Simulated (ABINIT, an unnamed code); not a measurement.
# KBr (Pm-3m): one start, several treatments of the self-energy, part 2 of 2

How much does the gap of KBr (Pm-3m) depend on the approximation to the self-energy?

ABINIT 10.8.3.22 (patched build); LDA and many-body steps on it, plane waves. Known limits of the many-body steps: not at the basis limit; no spin-orbit coupling; coarse k mesh.

So far. Step 5 (G0W0, Hybertsen-Louie plasmon pole): Against G0W0 in ABINIT (2×2×2 mesh, 51 bands, screening to 114.3 eV, Godby-Needs plasmon pole), the gap moves by +0.086 eV. Step 6 (G0W0, Engel-Farid plasmon pole): Against G0W0 in ABINIT (2×2×2 mesh, 51 bands, screening to 114.3 eV, Godby-Needs plasmon pole), the gap moves by +0.003 eV.

**7. One-shot COHSEX**

This step: one-shot COHSEX on LDA, plane waves, norm-conserving pseudopotentials.

run.abi

```
acell 3*1.0 Angstrom
rprim 
  4.043499000000 0.000000000000 0.000000000000
  0.000000000000 4.043499000000 0.000000000000
  0.000000000000 0.000000000000 4.043499000000
ntypat 2
znucl 19 35
natom 2
typat 1 2
xred 
  0.000000000000 0.000000000000 0.000000000000
  0.500000000000 0.500000000000 0.500000000000
pp_dirpath "pseudos"
pseudos "K.upf, Br.upf"
ecut 32
ngkpt 2 2 2
nshiftk 1
shiftk 0 0 0
kptopt 1
chksymbreak 0
istwfk *1
occopt 1
irdwfk 1
optdriver 4
nband 51
gwcalctyp 7
ecutsigx 32
symsigma 1
nkptgw 2
kptgw 
  0.5000000000 0.5000000000 0.0000000000
  0.0000000000 0.0000000000 0.0000000000
bdgw 
  6 10
  6 11
ecuteps 4.2
irdscr 1
indata_prefix "in"
outdata_prefix "out"
tmpdata_prefix "tmp"
```

Run with:

```bash
> abinit run.abi > log
```

Numbers of over 12 decimals in the logs are rounded to 6 here.

Output:

```text
.Version 10.8.3.22 of ABINIT. v10.8.2 released Aug 2026.

 Symmetries : space group Pm -3 m (#221); Bravais cP (primitive cubic)
[... echo of the input left out ...]
== DATASET  1 ==================================================================
-   mpi_nproc: 1, omp_nthreads: -1 (-1 if OMP is not activated)

--- !DatasetInfo
iteration_state: {dtset: 1, }
dimensions: {natom: 2, nkpt: 4, mband: 51, nsppol: 1, nspinor: 1, nspden: 1, mpw: 3900, }
cutoff_energies: {ecut:  32.0, pawecutdg:  -1.0, }
[...]
Band     E0 <VxcDFT>   SigX SigC(E0)      Z dSigC/dE  Sig(E)    E-E0       E
[...]
10   6.528  -8.328  -3.363  -4.141   1.000   0.000  -7.503   0.825   7.352
       11   6.528  -8.328  -3.363  -4.141   1.000   0.000  -7.503   0.825   7.352

== END DATASET(S) ==============================================================
================================================================================

 -outvars: echo values of variables after computation  --------
           etotal      0.0000000000E+00
            nband          51
             nkpt           4
          spgroup         221
 [... the other variables as echoed above ...]

 Calculation completed.
```

This step gave:

```yaml
quasiparticle_gap_on_the_points_computed: 7.128 eV
starting_gap_on_the_mesh: 3.473 eV
k_of_the_valence_top: 0.5, 0.5, 0
k_of_the_conduction_bottom: 0, 0, 0
least_direct_quasiparticle_gap_on_the_computed_points: 7.398 eV
```

Against G0W0 in ABINIT (2×2×2 mesh, 51 bands, screening to 114.3 eV, Godby-Needs plasmon pole), the gap moves by +1.344 eV.

**8. One-shot Hartree-Fock**

This step: one-shot Hartree-Fock on LDA, plane waves, norm-conserving pseudopotentials.

run.abi: that of step 7 with these lines changed.

```diff
@@ -24,4 +24,4 @@
 optdriver 4
-nband 51
-gwcalctyp 7
+nband 12
+gwcalctyp 5
 ecutsigx 32
@@ -35,4 +35,4 @@
   6 11
-ecuteps 4.2
-irdscr 1
+ixc_sigma 40
+fftgw 31
 indata_prefix "in"
```

Run with:

```bash
> abinit run.abi > log
```

Output:

```text
.Version 10.8.3.22 of ABINIT. v10.8.2 released Aug 2026.

 Symmetries : space group Pm -3 m (#221); Bravais cP (primitive cubic)
[... echo of the input left out ...]
== DATASET  1 ==================================================================
-   mpi_nproc: 1, omp_nthreads: -1 (-1 if OMP is not activated)

--- !DatasetInfo
iteration_state: {dtset: 1, }
dimensions: {natom: 2, nkpt: 4, mband: 12, nsppol: 1, nspinor: 1, nspden: 1, mpw: 3900, }
cutoff_energies: {ecut:  32.0, pawecutdg:  -1.0, }
[...]
Band     E0 <VxcDFT>   SigX SigC(E0)      Z dSigC/dE  Sig(E)    E-E0       E
[...]
10   6.528  -8.328  -3.363   0.000   1.000   0.000  -3.363   4.965  11.493
       11   6.528  -8.328  -3.363   0.000   1.000   0.000  -3.363   4.965  11.493

== END DATASET(S) ==============================================================
================================================================================

 -outvars: echo values of variables after computation  --------
           etotal      0.0000000000E+00
            nband          12
             nkpt           4
          spgroup         221
 [... the other variables as echoed above ...]

 Calculation completed.
```

This step gave:

```yaml
quasiparticle_gap_on_the_points_computed: 11.84 eV
starting_gap_on_the_mesh: 3.473 eV
k_of_the_valence_top: 0.5, 0.5, 0
k_of_the_conduction_bottom: 0, 0, 0
least_direct_quasiparticle_gap_on_the_computed_points: 12.11 eV
```

Against G0W0 in ABINIT (2×2×2 mesh, 51 bands, screening to 114.3 eV, Godby-Needs plasmon pole), the gap moves by +6.054 eV.

**9. Screening, 2×2×2 mesh, 51 bands, screening to 114.3 eV**

This step: RPA screening on LDA, plane waves, norm-conserving pseudopotentials.

run.abi: that of step 8 with these lines changed.

```diff
@@ -23,16 +23,14 @@
 irdwfk 1
-optdriver 4
-nband 12
-gwcalctyp 5
-ecutsigx 32
-symsigma 1
-nkptgw 2
-kptgw 
-  0.5000000000 0.5000000000 0.0000000000
-  0.0000000000 0.0000000000 0.0000000000
-bdgw 
-  6 10
-  6 11
-ixc_sigma 40
-fftgw 31
+optdriver 3
+nband 51
+ecuteps 4.2
+inclvkb 2
+awtr 1
+symchi 1
+gwcalctyp 2
+nfreqre 16
+freqremax 40 eV
+nfreqim 8
+spmeth 1
+nomegasf 120
 indata_prefix "in"
```

Run with:

```bash
> abinit run.abi > log
```

Output:

```text
.Version 10.8.3.22 of ABINIT. v10.8.2 released Aug 2026.

 Symmetries : space group Pm -3 m (#221); Bravais cP (primitive cubic)
[... echo of the input left out ...]
== DATASET  1 ==================================================================
-   mpi_nproc: 1, omp_nthreads: -1 (-1 if OMP is not activated)

--- !DatasetInfo
iteration_state: {dtset: 1, }
dimensions: {natom: 2, nkpt: 4, mband: 51, nsppol: 1, nspinor: 1, nspden: 1, mpw: 3900, }
cutoff_energies: {ecut:  32.0, pawecutdg:  -1.0, }
electrons: {nelect:   1.60000000E+01, charge:   0.00000000E+00, occopt:   1.00000000E+00, tsmear:   1.00000000E-02, }

 SCREENING: Calculation of the susceptibility and dielectric matrices

 Based on a program developped by R.W. Godby, V. Olevano, G. Onida, and L. Reining.
 Incorporated in ABINIT by V. Olevano, G.-M. Rignanese, and M. Torrent.
.Using double precision arithmetic ; gwpc =  8

[... cell and pseudopotentials left out ...]
--------------------------------------------------------------------------------

 ==== K-mesh for the wavefunctions ====
 Number of points in the irreducible wedge :     4
[... list of points left out ...]
 Together with 48 symmetry operations and time-reversal symmetry
 yields     8 points in the full Brillouin Zone.

 ==== Q-mesh for the screening function ====
 Number of points in the irreducible wedge :     4
[... list of points left out ...]
 Together with 48 symmetry operations and time-reversal symmetry
 yields     8 points in the full Brillouin Zone.

 setmesh: FFT mesh size selected  =    27x   27x   27
          total number of points  =        19683

 vcoul_init : cutoff-mode = AUXILIARY_FUNCTION
 q-points for optical limit:   1
     1)      0.000010    0.000020    0.000030

- screening: taking advantage of time-reversal symmetry
- Maximum band index for partially occupied states nbvw = 8
- Remaining bands to be divided among processors   nbcw = 43
- Number of bands treated by each node ~43

 Number of electrons calculated from density =   16.0000; Expected =   16.0000
 average of density, n =  0.035863
 r_s =    1.8811
 omega_plasma =   18.2676 [eV]

 calculating chi0 at frequencies [eV] :
  1    0.000000E+00    0.000000E+00
  2    2.666667E+00    0.000000E+00
  3    5.333333E+00    0.000000E+00
[...]
23    0.000000E+00    4.652438E+01
 24    0.000000E+00    6.550683E+01

--------------------------------------------------------------------------------
  q-point number  1        q = ( 0.000000, 0.000000, 0.000000) [r.l.u.]
--------------------------------------------------------------------------------
[... chi0 elements left out ...]
  [... further frequencies ...]

 No. of calculated frequencies >  15, stop printing
 For q-point:  0.000010 0.000020 0.000030
  dielectric constant =   3.6090
  dielectric constant without local fields =   4.2593

  Average fulfillment of the sum rule on Im[epsilon] for q-point    1 :     59.91  [%]
[... wings left out ...]
  q-point number  2        q = ( 0.500000, 0.000000, 0.000000) [r.l.u.]
--------------------------------------------------------------------------------
[... chi0 elements left out ...]
  [... further frequencies ...]

 No. of calculated frequencies >  15, stop printing
  Average fulfillment of the sum rule on Im[epsilon] for q-point    2 :     70.42  [%]

 [... 2 further q-points ...]
```

This step gave:

| Item | Value |
| --- | --- |
| ε∞ with local fields, on this mesh, along the program's q direction | 3.609 |
| the same without local fields | 4.259 |
| plasma frequency | 18.27 eV |
| plane waves in the screening matrix | 179 |

**10. G0W0, contour deformation**

This step: G0W0 on LDA, plane waves, norm-conserving pseudopotentials.

run.abi: that of step 9 with these lines changed.

```diff
@@ -23,14 +23,16 @@
 irdwfk 1
-optdriver 3
+optdriver 4
 nband 51
+gwcalctyp 2
+ecutsigx 32
+symsigma 1
+nkptgw 2
+kptgw 
+  0.5000000000 0.5000000000 0.0000000000
+  0.0000000000 0.0000000000 0.0000000000
+bdgw 
+  6 10
+  6 11
 ecuteps 4.2
-inclvkb 2
-awtr 1
-symchi 1
-gwcalctyp 2
-nfreqre 16
-freqremax 40 eV
-nfreqim 8
-spmeth 1
-nomegasf 120
+irdscr 1
 indata_prefix "in"
```

Run with:

```bash
> abinit run.abi > log
```

Output:

```text
.Version 10.8.3.22 of ABINIT. v10.8.2 released Aug 2026.

 Symmetries : space group Pm -3 m (#221); Bravais cP (primitive cubic)
[... echo of the input left out ...]
== DATASET  1 ==================================================================
-   mpi_nproc: 1, omp_nthreads: -1 (-1 if OMP is not activated)

--- !DatasetInfo
iteration_state: {dtset: 1, }
dimensions: {natom: 2, nkpt: 4, mband: 51, nsppol: 1, nspinor: 1, nspden: 1, mpw: 3900, }
cutoff_energies: {ecut:  32.0, pawecutdg:  -1.0, }
[...]
Band     E0 <VxcDFT>   SigX SigC(E0)      Z dSigC/dE  Sig(E)    E-E0       E
[...]
11   6.528  -8.328  -3.363  -3.013   0.818  -0.222  -6.731   1.597   8.125
       11   0.000   0.000   0.000  -0.000   0.000   0.000  -0.000  -0.000  -0.000

== END DATASET(S) ==============================================================
================================================================================

 -outvars: echo values of variables after computation  --------
           etotal      0.0000000000E+00
            nband          51
             nkpt           4
          spgroup         221
 [... the other variables as echoed above ...]

 Calculation completed.
```

Numbers from this step:

```yaml
g0w0_gap_on_the_points_computed: 5.695 eV
starting_gap_on_the_mesh: 3.473 eV
k_of_the_valence_top: 0.5, 0.5, 0
k_of_the_conduction_bottom: 0, 0, 0
least_direct_g0w0_gap_on_the_computed_points: 5.992 eV
```

Against G0W0 in ABINIT (2×2×2 mesh, 51 bands, screening to 114.3 eV, Godby-Needs plasmon pole), the gap moves by −0.089 eV.

**11. Side by side**

```
                               run   mesh  bands  screening cutoff (eV)  DFT gap (eV)  gap on the mesh (eV)  direct (eV)  ε∞ used
    G0W0, Godby-Needs plasmon pole  2×2×2     51                  114.3         3.473                 5.784        6.082     3.60
G0W0, Hybertsen-Louie plasmon pole  2×2×2     51                  114.3         3.473                 5.870        6.170     3.60
    G0W0, Engel-Farid plasmon pole  2×2×2     51                  114.3         3.473                 5.787        6.089     3.60
                   one-shot COHSEX  2×2×2     51                  114.3         3.473                 7.128        7.398     3.60
             one-shot Hartree-Fock  2×2×2      -                      -         3.473                11.838       12.114        -
         G0W0, contour deformation  2×2×2     51                  114.3         3.473                 5.695        5.992     3.61
```

**12. Results**

* G0W0, Godby-Needs plasmon pole: 5.784 eV
* G0W0, Hybertsen-Louie plasmon pole: 5.870 eV
* G0W0, Engel-Farid plasmon pole: 5.787 eV
* one-shot COHSEX: 7.128 eV
* one-shot Hartree-Fock: 11.838 eV
* G0W0, contour deformation: 5.695 eV
* known limits: not at the basis limit; no spin-orbit coupling; coarse k mesh

What this shows: G0W0, Hybertsen-Louie plasmon pole: +0.086 eV against G0W0, Godby-Needs plasmon pole. G0W0, Engel-Farid plasmon pole: +0.003 eV against G0W0, Godby-Needs plasmon pole. One-shot COHSEX: +1.344 eV against G0W0, Godby-Needs plasmon pole. One-shot Hartree-Fock: +6.054 eV against G0W0, Godby-Needs plasmon pole. G0W0, contour deformation: −0.089 eV against G0W0, Godby-Needs plasmon pole. Bare exchange alone opens the gap to 11.84 eV; against G0W0, correlation takes back 6.05 eV. Static COHSEX lies above G0W0: it lacks the factor Z and overstates the Coulomb hole of the filled states. Bands and cutoff are finite, so the gap is not at the basis limit. The miss can reach some tenths of an eV and take either sign; the mesh is an error of its own. In the G0W0 runs levels were corrected at 2 k points alone, so a gap called «on the mesh» is the least over those, and an edge elsewhere would be missed. The 2×2×2 mesh is coarse for this cell, which bears on the long-range parts of exchange and screening. The many-body steps are scalar-relativistic: spin-orbit coupling is not in them.

[Paths, hosts, dates, memory and timing lines, banners, echoed tables and standing remarks are left out of the program output.]

[Logs are printed without paths, hosts, clocks, repeated set-up lines and the standing remarks that a program may print on its own settings, such as how far it seeks lower states.]

[Runs of the session that timed out or met a known fault of the program may be left out.]

[Hosts, paths, dates, database ids (printed as entryN), source tags and the programs' standing remarks are cut or masked in the printed files.]

[G0W0 gaps are taken among the corrected bands and points alone; a level outside them can change the order at an edge.]

[Where the unnamed code stands beside ABINIT at settings called matched, ABINIT's density can come from a denser mesh and the files from another edition; pairs whose starting gaps differed by over 0.03 eV were left out, so agreement reads better than it is.]
